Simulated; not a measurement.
# Angle-resolved view of monolayer Ti5S8

How far below the vacuum do the levels of monolayer Ti5S8 lie, and where along the normal do they sit?

Main program and level: unnamed code; DFT, LDA, plane-wave PAW, default files, scalar-relativistic.

Report form: the programs' logs are mostly left out.

**1. The structure**

It takes space group Cm (No. 8, monoclinic). Conventional cell: a = 24.093 Å, b = 3.420 Å, c = 5.949 Å, α = 90.00°, β = 103.40°, γ = 90.00°. Ti has 6 S at 2.41 to 2.49 Å nearest. Nearest to Ti lie 6 S at 2.42 to 2.50 Å. Nearest to Ti lie 6 S at 2.40 to 2.56 Å. Nearest to Ti lie 6 S at 2.42 to 2.52 Å. Nearest to Ti lie 6 S at 2.36 to 2.55 Å. Nearest to S lie 5 Ti at 2.52 to 2.56 Å. Farther neighbours and most contacts between anions are not listed.

Structure file:

```cif
data_structure
_symmetry_space_group_name_H-M 'P 1'
_symmetry_Int_Tables_number 1
_cell_length_a 12.1674
_cell_length_b 12.1674
_cell_length_c 5.9489
_cell_angle_alpha 103.266
_cell_angle_beta 103.266
_cell_angle_gamma 16.157
_cell_volume 238.41
loop_
_atom_site_label
_atom_site_type_symbol
_atom_site_fract_x
_atom_site_fract_y
_atom_site_fract_z
_atom_site_occupancy
Ti1 Ti 0.87731 0.87731 0.54983 1
Ti2 Ti 0.37488 0.37488 0.04415 1
Ti3 Ti 0.12497 0.12497 0.44698 1
Ti4 Ti 0.62490 0.62490 0.96569 1
Ti5 Ti 0.75779 0.75779 0.08840 1
S6 S 0.19029 0.19029 0.85252 1
S7 S 0.68885 0.68885 0.34887 1
S8 S 0.93505 0.93505 0.26474 1
S9 S 0.43709 0.43709 0.76827 1
S10 S 0.56727 0.56727 0.56855 1
S11 S 0.06366 0.06366 0.06556 1
S12 S 0.81265 0.81265 0.80636 1
S13 S 0.31220 0.31220 0.32543 1
```

**2. The crystal that the slab is cut from**

The crystal itself, as given and without relaxation, is the reference for what the surface changes.

Contents of input.yaml:

```yaml
crystal:
  lattice:
    - [12.046685, -1.709903, 0.0]
    - [12.046685, 1.709903, 0.0]
    - [-1.378816, 0.0, 5.786911]
  atoms:
    - { symbol: Ti, position: [0.877307, 0.877307, 0.549829] }
    - { symbol: Ti, position: [0.374876, 0.374876, 0.044152] }
    - { symbol: Ti, position: [0.124973, 0.124973, 0.446984] }
    - { symbol: Ti, position: [0.6249, 0.6249, 0.965687] }
    - { symbol: Ti, position: [0.757794, 0.757794, 0.088399] }
    - { symbol: S, position: [0.190294, 0.190294, 0.85252] }
    - { symbol: S, position: [0.688848, 0.688848, 0.348866] }
    - { symbol: S, position: [0.935051, 0.935051, 0.264736] }
    - { symbol: S, position: [0.437088, 0.437088, 0.76827] }
    - { symbol: S, position: [0.567267, 0.567267, 0.568551] }
    - { symbol: S, position: [0.063662, 0.063662, 0.065562] }
    - { symbol: S, position: [0.812649, 0.812649, 0.80636] }
    - { symbol: S, position: [0.3122, 0.3122, 0.325433] }
kpoints:
  mp_grid: { grid: [12, 12, 8] }
scf:
  occupations: { method: fermi_dirac, width: 0.05 }
  n_extra_bands: 13
hamiltonian:
  xc: lda
  pseudopotentials: { kind: paw }
output:
  forces: true
  stress: true
  efg: { contact_densities: true }
  dos:
    projected: true
    de: 0.05
    e_range: [-30, 12]
    nscf_kmesh: { grid: [16, 16, 10] }
```

Started as:

```bash
dft run input.yaml --threads 2 --pin off --max-ram 6144MiB --backend cpu --events-out ev --progress --plain --runs-dir out
```

Wall time 7.9 min (2 threads of Arm Neoverse V1, shared host); peak memory 4.3 GiB.

The run was cut off at the time limit after its SCF cycle had converged; no result of it is taken.

**3. Relaxing the atoms**

System of this step: Ti5S8. The cell holds 13 atoms: 8 S and 5 Ti. Its edges and angles: a = 3.420 Å, b = 5.949 Å, c = 23.752 Å, α = 90.0°, β = 90.0°, γ = 90.0°. It derives from Ti5S8. How the cell was made: sheets cut from a layered crystal; 1 sheet. Regions: L1, 2 atoms (2 S); L2, 2 atoms (2 Ti); L3, 2 atoms (2 S); mid, 1 atom (1 Ti); rest, 6 atoms (4 S and 2 Ti). Vacuum lies along c.

The cut or typed positions aren't at rest, and spectra shift with geometry, so the relaxation comes first. A dipole correction cancels the field between unlike faces. A dispersion term is on. Its parameters are those fitted for PBE, a rough choice beside LDA, which binds strongly by itself.

Contents of input.yaml:

```yaml
crystal:
  lattice:
    - [3.419806, 0.0, 0.0]
    - [0.0, 5.94890515, 0.0]
    - [0.0, 0.0, 23.7520917417]
  atoms:
    - { symbol: S, position: [0.0, 0.055491534, 0.684238336] }
    - { symbol: S, position: [0.5, 0.55588657, 0.680681117] }
    - { symbol: Ti, position: [0.5, 0.212851036, 0.623811975] }
    - { symbol: Ti, position: [0.0, 0.731622561, 0.623739942] }
    - { symbol: S, position: [0.5, 0.889700432, 0.560711531] }
    - { symbol: S, position: [0.0, 0.387403802, 0.559284696] }
    - { symbol: Ti, position: [0.5, 0.214887483, 0.49267933] }
    - { symbol: S, position: [0.0, 0.028924743, 0.438994418] }
    - { symbol: S, position: [0.5, 0.548419222, 0.438551369] }
    - { symbol: Ti, position: [0.0, 0.369040105, 0.377149116] }
    - { symbol: Ti, position: [0.5, 0.8656451, 0.374750336] }
    - { symbol: S, position: [0.5, 0.204942762, 0.317771665] }
    - { symbol: S, position: [0.0, 0.703320907, 0.315761664] }
kpoints:
  mp_grid: { grid: [10, 6, 1] }
scf:
  occupations: { method: fermi_dirac, width: 0.05 }
  n_extra_bands: 11
hamiltonian:
  xc: lda
  pseudopotentials: { kind: paw }
  dispersion: d3bj
output:
  forces: true
  write_potential: true
  volumetric_format: []
efield:
  axis: 3
  dipole_correction: true
relax:
  f_tol: 0.03
  max_steps: 45
  cell: { fix: [c, alpha, beta] }
```

It took 5.1 min on 2 threads; peak memory 0.93 GiB; 10 min of CPU time.

Relaxation path:

```
step  energy less that of the first step (eV)  largest force component (eV/Å)  pressure (GPa)  volume (Å³)
   1                                   0.0000                          0.7842           -4.96       483.21
   2                                  -0.7982                          0.3696            0.04       441.49
   3                                  -0.8490                          0.1476           -0.04       445.90
   4                                  -0.8527                          0.0856           -0.02       444.66
   5                                  -0.8497                          0.1687            0.00       444.84
   6                                  -0.8540                          0.0224            0.00       444.53
  7*                                  -0.8517                          0.0224            0.00       444.53
```

Relaxation steps marked * repeat the geometry before them on a plane-wave basis chosen anew for their cell, so energy and pressure can jump there. Relaxation step 5 was tried and not accepted.

The run keeps the 2 symmetry operations that it works with, so distortions that break them were not tested.

```
cell as run  before  after  change
      a (Å)   3.420  3.283  -4.0 %
      b (Å)   5.949  5.701  -4.2 %
```

The atoms that moved most (Å, along periodic axes as changes of fractional coordinates times the final cell, across vacuum about the mean position):

```
atom     dx      dy      dz  length
Ti10  0.000   0.008   0.151   0.151
  S1  0.000  -0.007  -0.130   0.130
  S9  0.000   0.054   0.113   0.126
 S12  0.000   0.032   0.119   0.123
 Ti4  0.000  -0.031  -0.115   0.119
 Ti3  0.000   0.007  -0.118   0.118
  S5  0.000  -0.039  -0.111   0.117
 S13  0.000  -0.008   0.108   0.109
```

Numbers from this step:

| Property | Result |
| --- | --- |
| free energy | -19232.1370 eV |
| energy at zero smearing | -19232.1068 eV |
| smearing term TS | 0.06031 eV |
| Fermi energy | 2.008 eV |
| symmetry operations | 2 |
| pressure | -0.004547 GPa |
| work function, upper face | 5.722 eV |
| work function, lower face | 5.826 eV |

The relaxation ends with a largest force component of 0.022 eV/Å.

**4. Bands by layer**

The main run: bands along the zone's path, the projected DOS and the planar potential.

Contents of input.yaml:

```yaml
crystal:
  lattice:
    - [3.2825820947, 0.0, 0.0]
    - [0.0, 5.7014607004, 0.0]
    - [0.0, 0.0, 23.7520917417]
  atoms:
    - { symbol: S, position: [0.0, 0.0542318405, 0.678782464] }
    - { symbol: S, position: [0.5, 0.5525782774, 0.676692788] }
    - { symbol: Ti, position: [0.5, 0.2140258585, 0.6188512414] }
    - { symbol: Ti, position: [0.0, 0.7261731114, 0.6188835794] }
    - { symbol: S, position: [0.5, 0.8829227152, 0.5560581841] }
    - { symbol: S, position: [0.0, 0.391534547, 0.5556434948] }
    - { symbol: Ti, position: [0.5, 0.2136142594, 0.4924851603] }
    - { symbol: S, position: [0.0, 0.0220308699, 0.4419408483] }
    - { symbol: S, position: [0.5, 0.5579295833, 0.4433188736] }
    - { symbol: Ti, position: [0.0, 0.3704975459, 0.3834893202] }
    - { symbol: Ti, position: [0.5, 0.8701314456, 0.3788891512] }
    - { symbol: S, position: [0.5, 0.2105471232, 0.3227646759] }
    - { symbol: S, position: [0.0, 0.7019190797, 0.3203257138] }
kpoints:
  mp_grid: { grid: [12, 8, 1] }
scf:
  occupations: { method: fermi_dirac, width: 0.05 }
  n_extra_bands: 13
hamiltonian:
  xc: lda
  pseudopotentials: { kind: paw }
output:
  forces: true
  write_potential: true
  volumetric_format: []
  efg: { contact_densities: true }
  dos:
    projected: true
    de: 0.05
    e_range: [-30, 12]
    method: { smearing: { sigma: 0.15, scheme: gaussian } }
  eigenstates:
    kpoints:
      - [0.5, 0.0, 0.0]
      - [0.45833333, 0.0, 0.0]
      - [0.41666667, 0.0, 0.0]
      - [0.375, 0.0, 0.0]
      - [0.33333333, 0.0, 0.0]
      - [0.29166667, 0.0, 0.0]
      # [... 28 more points ...]
      - [0.5, 0.16666667, 0.0]
      - [0.5, 0.08333333, 0.0]
    e_range: [-8.0, 4.0]
    unfold:
      supercell_matrix: [[1, 0, 0], [0, 1, 0], [0, 0, 1]]
      layers:
        axis: 3
        edges: [0.151919, 0.413329, 0.413429, 0.58737, 0.58747, 0.847188]
efield:
  axis: 3
  dipole_correction: true
```

Elapsed: 2.8 min, on 2 threads; peak memory 1.3 GiB.

This step gave:

- free energy: -19226.8319 eV
- energy at zero smearing: -19226.8037 eV
- smearing term TS: 0.05653 eV
- Fermi energy: 2.007 eV
- zero of energy: Fermi level
- share of occupied states in no projected shell: 0.0115 of the occupied states in the window
- DOS at the Fermi level: 7.048 states/eV/cell
- work function, upper face: 5.726 eV
- work function, lower face: 5.829 eV

A(k,E), total over k along the path and E. Zero: Fermi level.

Values in eV⁻¹, 12 rows by 16 columns, each cell a mean:
```
6.2 7.1 7.8 7.2 5.7 5.3 5.6 6.1 6.2 5.7 6.3 7.1 7.1 6.9 7.3 6.5
4.7 4.8 4.8 4.7 5.7 5.4 5.3 4.4 4.5 5.8 4.3 2.1 1.1 1.1 1.6 4.0
2.3 2.3 2.6 3.7 4.0 5.3 3.4 3.6 3.4 3.1 3.6 3.2 2.4 2.4 3.4 2.5
0.3 0.3 0.5 1.7 4.4 4.4 4.4 2.3 1.7 0.8 0.5 1.7 2.7 2.6 1.0 0.3
0.6 1.7 2.9 3.5 3.1 3.9 4.7 5.9 6.0 4.6 3.4 3.1 4.2 4.1 1.4 0.6
5.5 5.4 5.2 5.2 4.6 3.5 4.1 4.4 4.3 5.3 6.0 6.0 4.9 4.8 6.1 5.4
5.7 5.5 5.8 5.4 6.0 6.4 5.7 5.4 5.8 4.8 4.6 5.1 5.4 5.4 5.5 5.9
5.8 5.5 5.3 4.8 3.8 3.5 4.2 5.4 5.4 6.7 6.3 5.1 4.7 4.8 5.5 5.7
6.0 5.0 4.4 4.3 3.8 3.3 3.0 3.2 3.6 3.6 3.8 4.1 3.9 4.0 4.8 6.1
3.9 4.5 3.8 1.9 1.0 1.0 1.9 2.5 2.5 3.0 3.9 3.0 1.8 1.6 2.1 3.3
1.7 1.6 1.7 2.5 2.5 2.4 2.4 1.5 1.3 1.1 1.1 2.7 3.3 3.2 3.0 2.0
0.3 0.2 0.2 0.3 0.9 1.1 0.4 0.1 0.1 0.1 0.1 0.3 1.2 1.4 0.9 0.3
```
Columns: k along the path (Å⁻¹) from 0 to 3.02 (not evenly spaced); rows upwards: E (eV) from -7.7 to 1.82.

A(k,E), top over k along the path and E. Zero: Fermi level.

Values in eV⁻¹, 12 rows by 16 columns, each cell a mean:
```
1.88 2.50 2.79 2.41 1.82 1.62 1.83 2.20 2.22 1.77 1.85 2.21 2.25 2.23 2.32 2.01
2.19 1.99 1.95 2.01 2.23 2.23 1.87 1.34 1.41 2.24 1.78 0.61 0.24 0.22 0.65 1.91
0.42 0.46 0.57 0.92 1.31 1.76 1.35 1.56 1.47 0.92 1.01 1.52 1.43 1.42 1.30 0.47
0.10 0.11 0.16 0.62 1.31 1.09 1.36 0.58 0.36 0.22 0.16 0.31 0.57 0.57 0.20 0.10
0.23 0.67 1.13 1.26 0.93 1.31 1.56 2.18 2.28 1.75 1.29 1.21 1.57 1.53 0.56 0.21
2.31 2.33 2.09 1.84 1.79 1.39 1.42 1.53 1.51 2.10 2.40 2.28 1.81 1.87 2.50 2.28
2.39 1.92 1.93 1.99 2.01 2.09 1.80 1.54 1.73 1.27 1.34 1.64 1.75 1.74 2.10 2.52
1.71 1.84 1.76 1.38 0.91 0.78 1.09 1.78 1.84 2.36 2.18 1.61 1.25 1.18 1.23 1.57
1.52 1.40 1.22 1.13 1.10 1.06 0.98 0.83 0.79 0.77 0.96 1.10 1.20 1.26 1.43 1.55
0.49 0.52 0.47 0.35 0.26 0.27 0.44 0.39 0.34 0.36 0.46 0.60 0.41 0.35 0.48 0.49
0.12 0.11 0.16 0.33 0.47 0.49 0.35 0.21 0.18 0.16 0.13 0.26 0.56 0.60 0.39 0.16
0.03 0.03 0.03 0.04 0.09 0.11 0.05 0.03 0.03 0.02 0.03 0.04 0.08 0.09 0.06 0.03
```
Columns: k along the path (Å⁻¹) from 0 to 3.02 (not evenly spaced); rows upwards: E (eV) from -7.7 to 1.82.

A(k,E), middle over k along the path and E. Zero: Fermi level.

Ten even steps from '0' (0.05 eV⁻¹) to '9' (4.31 eV⁻¹), each cell a mean:
```
5544445444455443333334434444444455555
3334434454332333334444444456544443333
3334432234332334333333332321111000013
2222234333443443322233211100000000222
3322223432223111111111344211100012333
0000000012244410000022101232111122100
0000000002433343222200000001222200000
0000001123234333332210000000000000000
0000111211222233233332321111233210000
1111111123110112333333122221111111111
1111223432333334422222222333333332111
2223344444567655565554543333344443322
2345442233443344324455456677766664322
6543334455333333333345555544444457766
4454545544554444576654443323344446644
7776554454222222225565554333332233587
4544444432222222221113454433333333344
6789775210000002345555567631100011356
4434665543322233333333335676533346764
3332002333333333211000000134555554333
0000000012333320000000000002344333210
0000000000000000000000000000011100000
```
Columns: k along the path (Å⁻¹) from 0 to 3.02 (not evenly spaced); rows upwards: E (eV) from -7.7 to 1.82.

A(k,E), bottom over k along the path and E. Zero: Fermi level.

Ten even steps from '0' (0.02 eV⁻¹) to '9' (3.57 eV⁻¹), each cell a mean:
```
6677899877777666555667667899999999866
6667777764322334567654456555433445676
4444443335444445433345654321100001124
2222234445676876533466421100000000122
2222222333335322344311244211100112432
0000000012233311000111101343222243100
0000000012444454322200000002455410000
0000012345344444544321000000111100000
0012343431344455567777765445677731000
4554354446421223455677567665322379754
7788765543444444322223567777777665667
9853346776677754553332222223222346899
2245674223321232247777544333333322222
4445534432222234443345787655444544444
4555554322222222343322334432211123344
5433233343322333212222111344433344555
1111111122222221100001111123344443211
1122111000000000111111122100000000011
0000111110000001111111111111000000110
0000000011111111100000000001111111000
0000000000000000000000000000001000000
0000000000000000000000000000000000000
```
Columns: k along the path (Å⁻¹) from 0 to 3.02 (not evenly spaced); rows upwards: E (eV) from -7.7 to 1.82.

Peaks of A(k,E) at the labelled points: for each region the eleven nearest the zero at most, each over 6 % of that point's highest, and the highest may be left out; weight and spread sum the levels within three half widths or 0.3 eV, so near peaks share levels. Peaks of the spectral function, the first 40 of 160 rows:

```
point  weight on  E (eV)  A (1/eV)  weight near the peak  rms spread of levels (eV)
    X      total   -4.06     8.532                     5                      0.188
    X      total   -3.78     4.853                     3                      0.129
    X      total   -3.08     12.19                     5                      0.089
    X      total   -2.56     9.916                     4                      0.083
    X      total   -0.06     3.984                     2                      0.116
    X      total    0.16     4.145                     2                      0.116
    X      total    0.78      6.42                     4                      0.138
    X      total    0.98     8.405                     5                      0.174
    X      total     1.2     7.126                     4                      0.129
    X      total    1.66     8.419                     3                      0.116
    X        top   -4.56     1.792                 0.764                      0.156
    X        top   -4.22     2.705                 1.126                      0.101
    X        top   -3.78     1.233                 0.509                      0.136
    X        top   -3.12     5.009                 2.273                      0.098
    X        top   -2.58     4.496                 1.709                      0.081
    X        top   -0.08     0.743                  0.28                      0.112
    X        top    0.16     0.617                  0.28                      0.112
    X        top     0.8     3.149                  2.13                      0.129
    X        top    0.98     4.597                 2.337                      0.156
    X        top    1.68     1.705                 1.449                       0.12
    X     middle   -3.78     2.168                 1.548                      0.125
    X     middle   -3.24     1.102                 0.603                      0.125
    X     middle      -3     1.332                 0.603                      0.125
    X     middle   -2.54     1.333                 0.557                      0.087
    X     middle   -0.08     2.116                  1.03                      0.116
    X     middle    0.14     1.865                  1.03                      0.116
    X     middle    0.68     1.659                 0.702                      0.114
    X     middle    0.98     1.699                  0.98                      0.177
    X     middle     1.2      1.51                 0.744                      0.125
    X     middle    1.66     3.922                 1.266                      0.079
    X     bottom   -4.06      2.48                 1.205                      0.183
    X     bottom   -3.78      1.45                 0.941                      0.127
    X     bottom   -3.08     6.335                 2.123                      0.052
    X     bottom   -2.54     4.218                 1.734                      0.081
    X     bottom   -0.06     1.131                 0.689                      0.112
    X     bottom    0.16     1.663                 0.689                      0.112
    X     bottom    0.76     1.695                 0.944                      0.144
    X     bottom       1     2.155                 1.681                      0.174
    X     bottom    1.24     3.209                 1.435                      0.117
    X     bottom    1.68     2.816                 2.154                       0.13
```

The DOS has structure finer than the step of the table below, so its rows give means over 0.5 eV, whole bins alone (the curve runs from -17.1 to 1.57 eV). Peaks (eV: height): total -12.12: 10.5, -4.83: 10.4, -4.12: 12.8, -3.12: 13.6; S 3p -4.83: 7.37, -4.12: 9.15, -3.12: 9.06, -2.52: 8.54; Ti 3d -3.02: 4.20, 0.28: 7.17; S 3s -12.12: 9.09; Ti 4s -14.32: 0.805, -13.62: 0.576, -6.33: 0.548, -5.03: 0.388.

* holds the states left over by the projection beside any projected weight of its own. Table of DOS by E, zero at the Fermi level; means over each step; values in states/eV/cell:

```
E (eV)   total     S 3p    Ti 3d     S 3s   Ti 4s  Ti 4p*
 -16.0       0        0        0        0       0       0
 -15.5   0.146  0.00112   8.3e-4   0.0787  0.0642  8.6e-4
 -15.0    1.24   0.0176   0.0197    0.723   0.469  0.0110
 -14.5    2.11   0.0452   0.0727     1.40   0.563  0.0251
 -14.0    3.55   0.0755    0.252     2.62   0.555  0.0415
 -13.5    5.39    0.108    0.455     4.23   0.538  0.0534
 -13.0    6.29    0.103    0.456     5.20   0.457  0.0572
 -12.5    6.79    0.140    0.507     5.65   0.427  0.0574
 -12.0    6.41   0.0999    0.555     5.53   0.164  0.0539
 -11.5  0.0731   9.4e-4  0.00711   0.0636  6.9e-4  7.0e-4
 -11.0       0        0        0        0       0       0
 -10.5       0        0        0        0       0       0
 -10.0       0        0        0        0       0       0
  -9.5       0        0        0        0       0       0
  -9.0       0        0        0        0       0       0
  -8.5       0        0        0        0       0       0
  -8.0       0        0        0        0       0       0
  -7.5  0.0823   0.0552   0.0117  0.00135  0.0132  8.9e-4
  -7.0    1.43    0.972    0.220   0.0358   0.190  0.0170
  -6.5    4.73     3.32    0.780    0.126   0.444  0.0644
  -6.0    6.57     4.82     1.13    0.135   0.386   0.103
  -5.5    4.84     3.46    0.911    0.127   0.250  0.0858
  -5.0    8.75     6.28     1.71    0.198   0.367   0.194
  -4.5    10.1     6.98     2.50    0.185   0.212   0.202
  -4.0    11.1     7.87     2.71    0.161   0.124   0.212
  -3.5    10.0     6.89     2.68    0.160   0.109   0.180
  -3.0    12.6     8.32     3.69    0.231  0.0892   0.237
  -2.5    10.9     7.88     2.39    0.313   0.121   0.230
  -2.0    9.14     6.89     1.79    0.177  0.0857   0.199
  -1.5    4.26     3.06     1.04   0.0525  0.0165  0.0876
  -1.0    2.47     1.33     1.02   0.0264  0.0117  0.0792
  -0.5    3.71     1.03     2.47   0.0356  0.0170   0.156
   0.0    7.45     1.36     5.70   0.0720  0.0351   0.287
   0.5    6.86     1.06     5.47   0.0626  0.0303   0.239
   1.0    10.9     1.70     8.75   0.0971  0.0692   0.314
```

[end of part 1 of 3]

[Logs are printed without paths, hosts, clocks, repeated set-up lines and the standing remarks that a program may print on its own settings, such as how far it seeks lower states.]

[Hosts, paths, dates, database ids (printed as entryN), source tags and the programs' standing remarks are cut or masked in the printed files.]

[Maps of the electrostatic potential energy from the program leave out the sawtooth potential of an applied field or a dipole correction, so their vacuum need not be flat; work functions include it.]
